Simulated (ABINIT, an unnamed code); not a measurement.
# CaO (P6_3/mmc): G0W0 with ABINIT, start to end, part 2 of 2

How does a plane-wave GW calculation on CaO (P6_3/mmc) run from the first input to the gap?

ABINIT 10.8.3; LDA and many-body steps on it, plane waves. Known limits of the many-body steps: not at the basis limit; coarse k mesh.

So far. Step 2 (Ground state): The gap is direct, at Γ. Step 3 (Empty states on the mesh, 3×3×2 mesh, 52 bands): On this mesh the gap is 3.023 eV.

### 4. Screening, 3×3×2 mesh, 48 bands, screening to 98 eV

The RPA dielectric matrix is built and inverted for each q.

This step: RPA screening on LDA, plane waves, norm-conserving pseudopotentials.

Input file run.abi:

```
acell 3*1.0 Angstrom
rprim 
  3.991975824494 -0.000000000024 0.000000000000
  -1.995987912227 3.457152475317 0.000000000000
  0.000000000000 0.000000000000 4.784840010000
ntypat 2
znucl 20 8
natom 4
typat 1 1 2 2
xred 
  0.333333333333 0.666666666667 0.750000000000
  0.666666666667 0.333333333333 0.250000000000
  0.333333333333 0.666666666667 0.250000000000
  0.666666666667 0.333333333333 0.750000000000
pp_dirpath "pseudos"
pseudos "Ca.upf, O.upf"
ecut 36
ngkpt 3 3 2
nshiftk 1
shiftk 0 0 0
kptopt 1
chksymbreak 0
istwfk *1
occopt 1
irdwfk 1
optdriver 3
nband 48
ecuteps 3.6
inclvkb 2
awtr 1
symchi 1
indata_prefix "in"
outdata_prefix "out"
tmpdata_prefix "tmp"
```

Launch:

```console
$ OMP_NUM_THREADS=1 mpirun -n 4 abinit run.abi > log
```

Numbers of over 12 decimals in the logs are rounded to 6 here.

What it wrote:

```text
.Version 10.8.3 of ABINIT. v10.8.2 released Aug 2026.

 Symmetries : space group P6_3/m m c (#194); Bravais hP (primitive hexag.)
[... echo of the input left out ...]
== DATASET  1 ==================================================================
-   mpi_nproc: 4, omp_nthreads: 1 (-1 if OMP is not activated)

--- !DatasetInfo
iteration_state: {dtset: 1, }
dimensions: {natom: 4, nkpt: 6, mband: 48, nsppol: 1, nspinor: 1, nspden: 1, mpw: 4632, }
cutoff_energies: {ecut:  36.0, pawecutdg:  -1.0, }
electrons: {nelect:   3.20000000E+01, charge:   0.00000000E+00, occopt:   1.00000000E+00, tsmear:   1.00000000E-02, }

 SCREENING: Calculation of the susceptibility and dielectric matrices

 Based on a program developped by R.W. Godby, V. Olevano, G. Onida, and L. Reining.
 Incorporated in ABINIT by V. Olevano, G.-M. Rignanese, and M. Torrent.
.Using double precision arithmetic ; gwpc =  8

[... cell and pseudopotentials left out ...]
--------------------------------------------------------------------------------

 ==== K-mesh for the wavefunctions ====
 Number of points in the irreducible wedge :     6
[... list of points left out ...]
 Together with 24 symmetry operations and time-reversal symmetry
 yields    18 points in the full Brillouin Zone.

 ==== Q-mesh for the screening function ====
 Number of points in the irreducible wedge :     6
[... list of points left out ...]
 Together with 24 symmetry operations and time-reversal symmetry
 yields    18 points in the full Brillouin Zone.

 setmesh: FFT mesh size selected  =    24x   24x   36
          total number of points  =        20736

 vcoul_init : cutoff-mode = AUXILIARY_FUNCTION
 q-points for optical limit:   1
     1)      0.000010    0.000020    0.000030

- screening: taking advantage of time-reversal symmetry
- Maximum band index for partially occupied states nbvw = 16
- Remaining bands to be divided among processors   nbcw = 32
- Number of bands treated by each node ~8

 Number of electrons calculated from density =   32.0000; Expected =   32.0000
 average of density, n =  0.071809
 r_s =    1.4925
 omega_plasma =   25.8491 [eV]

 calculating chi0 at frequencies [eV] :
  1    0.000000E+00    0.000000E+00
  2    0.000000E+00    2.584910E+01

--------------------------------------------------------------------------------
  q-point number  1        q = ( 0.000000, 0.000000, 0.000000) [r.l.u.]
--------------------------------------------------------------------------------
[... chi0 elements left out ...]
 For q-point:  0.000010 0.000020 0.000030
  dielectric constant =   3.4442
  dielectric constant without local fields =   3.8123

  Average fulfillment of the sum rule on Im[epsilon] for q-point    1 :     35.88  [%]
[... wings left out ...]
  q-point number  2        q = ( 0.333333, 0.000000, 0.000000) [r.l.u.]
--------------------------------------------------------------------------------
[... chi0 elements left out ...]
  Average fulfillment of the sum rule on Im[epsilon] for q-point    2 :     47.79  [%]

 [... 4 further q-points ...]
```

This step gave:

| Item | Value |
| --- | --- |
| ε∞ with local fields, on this mesh, along the program's q direction | 3.444 |
| the same without local fields | 3.812 |
| plasma frequency | 25.85 eV |
| plane waves in the screening matrix | 157 |

Local fields lower ε∞ by 10 %. On a Γ-centred mesh this coarse the value itself is usually too large, while a short band sum pulls it down.

### 5. Self-energy, 3×3×2 mesh, 48 bands, screening to 98 eV

The self-energy is evaluated for the states that the input lists, and the levels follow from it, in one-shot runs by the linearised quasiparticle equation.

This step: G0W0 on LDA, plane waves, norm-conserving pseudopotentials.

Changes to run.abi since step 4:

```diff
@@ -25,8 +25,15 @@
 irdwfk 1
-optdriver 3
+optdriver 4
 nband 48
+gwcalctyp 0
+ecutsigx 36
+symsigma 1
+nkptgw 1
+kptgw 
+  0.0000000000 0.0000000000 0.0000000000
+bdgw 
+  15 19
 ecuteps 3.6
-inclvkb 2
-awtr 1
-symchi 1
+irdscr 1
+ppmodel 1
 indata_prefix "in"
```

What it wrote:

```text
.Version 10.8.3 of ABINIT. v10.8.2 released Aug 2026.

 Symmetries : space group P6_3/m m c (#194); Bravais hP (primitive hexag.)
[... echo of the input left out ...]
== DATASET  1 ==================================================================
-   mpi_nproc: 4, omp_nthreads: 1 (-1 if OMP is not activated)

--- !DatasetInfo
iteration_state: {dtset: 1, }
dimensions: {natom: 4, nkpt: 6, mband: 48, nsppol: 1, nspinor: 1, nspden: 1, mpw: 4632, }
cutoff_energies: {ecut:  36.0, pawecutdg:  -1.0, }
electrons: {nelect:   3.20000000E+01, charge:   0.00000000E+00, occopt:   1.00000000E+00, tsmear:   1.00000000E-02, }

 SIGMA: Calculation of the GW corrections

 Based on a program developped by R.W. Godby, V. Olevano, G. Onida, and L. Reining.
 Incorporated in ABINIT by V. Olevano, G.-M. Rignanese, and M. Torrent.
.Using double precision arithmetic ; gwpc =  8

[... cell and pseudopotentials left out ...]
--------------------------------------------------------------------------------

 ==== K-mesh for the wavefunctions ====
 Number of points in the irreducible wedge :     6
[... list of points left out ...]
 Together with 24 symmetry operations and time-reversal symmetry
 yields    18 points in the full Brillouin Zone.

 ==== Q-mesh for screening function ====
 Number of points in the irreducible wedge :     6
[... list of points left out ...]
 Together with 24 symmetry operations and time-reversal symmetry
 yields    18 points in the full Brillouin Zone.

 vcoul_init : cutoff-mode = AUXILIARY_FUNCTION
 q-points for optical limit:   1
     1)      0.000010    0.000020    0.000030
 setmesh: FFT mesh size selected  =    36x   36x   50
          total number of points  =        64800

 Number of electrons calculated from density =   32.0000; Expected =   32.0000
 average of density, n =  0.071809
 r_s =    1.4925
 omega_plasma =   25.8491 [eV]

 === KS Band Gaps ===
  >>>> For spin  1
   Minimum direct gap =   3.0226 [eV], located at k-point      :   0.0000  0.0000  0.0000
   Fundamental gap    =   3.0226 [eV], Top of valence bands at :   0.0000  0.0000  0.0000
                                       Bottom of conduction at :   0.0000  0.0000  0.0000
 SIGMA fundamental parameters:
 PLASMON POLE MODEL  1
 number of plane-waves for SigmaX                 4603
 number of plane-waves for SigmaC and W            157
 number of plane-waves for wavefunctions          4603
 number of bands                                    48
 number of independent spin polarizations            1
 number of spinorial components                      1
 number of k-points in IBZ                           6
 number of q-points in IBZ                           6
 number of symmetry operations                      24
 number of k-points in BZ                           18
 number of q-points in BZ                           18
 number of frequencies for dSigma/dE                 9
 frequency step for dSigma/dE [eV]                0.25
 number of omega for Sigma on real axis              0
 max omega for Sigma on real axis  [eV]           0.00
 zcut for avoiding poles [eV]                     0.10

 EPSILON^-1 parameters (SCR file):
 dimension of the eps^-1 matrix on file            157
 dimension of the eps^-1 matrix used               157
 number of plane-waves for wavefunctions          4603
 number of bands                                    48
 number of q-points in IBZ                           6
 number of frequencies                               2
 number of real frequencies                          1
 number of imag frequencies                          1

 matrix elements of self-energy operator (all in [eV])

 Perturbative Calculation

--- !SelfEnergy_ee
iteration_state: {dtset: 1, }
kpoint     : [   0.000,    0.000,    0.000, ]
spin       : 1
KS_gap     :    3.023
QP_gap     :    4.528
Delta_QP_KS:    1.505
data: !SigmaeeData |
     Band     E0 <VxcDFT>   SigX SigC(E0)      Z dSigC/dE  Sig(E)    E-E0       E
       15   2.107 -17.717 -23.268   4.700   0.785  -0.275 -18.384  -0.668   1.439
       16   3.209 -19.263 -24.613   4.907   0.782  -0.278 -19.609  -0.346   2.863
       17   6.231  -8.815  -4.465  -2.991   0.853  -0.172  -7.656   1.159   7.390
       18   9.232 -13.968  -6.857  -3.525   0.838  -0.194 -10.964   3.004  12.237
       19   9.232 -13.968  -6.857  -3.525   0.838  -0.194 -10.964   3.004  12.237

== END DATASET(S) ==============================================================
================================================================================

 -outvars: echo values of variables after computation  --------
           etotal      0.0000000000E+00
            nband          48
             nkpt           6
          spgroup         194
 [... the other variables as echoed above ...]

 Calculation completed.
```

This step gave:

| Item | Value |
| --- | --- |
| G0W0 gap on the points computed | 4.527 eV |
| starting gap on the mesh | 3.023 eV |
| k of the valence top | 0, 0, 0 |
| k of the conduction bottom | 0, 0, 0 |
| Z at the valence top | 0.782 |
| Z at the conduction bottom | 0.853 |
| least direct G0W0 gap on the computed points | 4.527 eV |

The gap on the mesh goes from 3.02 eV to 4.53 eV, a correction of +1.50 eV.

Limits: finite bands, cutoff and mesh; coarse k mesh. v1 is the top filled band, c1 the lowest empty one. Levels before and after the correction, in eV, zero at the valence-band top of each column:

```
           conduction bottom  valence top
Kohn-Sham               3.02         0.00
     G0W0               4.53         0.00
```

```
             level  energy (eV)
Kohn-Sham     Γ v2       -1.102
Kohn-Sham     Γ v1        0.000
Kohn-Sham     Γ c1        3.023
Kohn-Sham  Γ c2-c3        6.024
     G0W0     Γ v2       -1.424
     G0W0     Γ v1        0.000
     G0W0     Γ c1        4.527
     G0W0  Γ c2-c3        9.374
```

### 7. Summary of results

* LDA gap: 3.02 eV, direct
* G0W0 gap on the mesh: 4.53 eV
* GW settings: 3×3×2 mesh, 48 bands, screening to 98 eV, Godby-Needs plasmon pole
* known limits: not at the basis limit; coarse k mesh

**Reading.** G0W0 moves the gap on the mesh from 3.02 eV to 4.53 eV (+1.50 eV), with Z of 0.78 and 0.85 at the edges. Local fields lower the RPA ε∞ on this mesh from 3.81 to 3.44; a Γ-centred mesh this coarse tends to raise both, most where the direct gap is narrow, while a short band sum lowers them. Only 1 of the mesh's irreducible points was corrected, so a valley elsewhere could overtake. The dearest step here is «ground state». Bands and cutoff are finite, so the gap is not at the basis limit. The miss can reach some tenths of an eV and take either sign; the mesh is an error of its own. In the G0W0 run levels were corrected at 1 k point alone, so a gap called «on the mesh» is the least over those, and an edge elsewhere would be missed. The 3×3×2 mesh is coarse for this cell, which bears on the long-range parts of exchange and screening.

[Paths, hosts, dates, memory and timing lines, banners, echoed tables and standing remarks are left out of the program output.]

[Logs are printed without paths, hosts, clocks, repeated set-up lines and the standing remarks that a program may print on its own settings, such as how far it seeks lower states.]

[Runs of the session that timed out or met a known fault of the program may be left out.]

[Hosts, paths, dates, database ids (printed as entryN), source tags and the programs' standing remarks are cut or masked in the printed files.]

[G0W0 gaps are taken among the corrected bands and points alone; a level outside them can change the order at an edge.]

[Where the unnamed code stands beside ABINIT at settings called matched, ABINIT's density can come from a denser mesh and the files from another edition; pairs whose starting gaps differed by over 0.03 eV were left out, so agreement reads better than it is.]
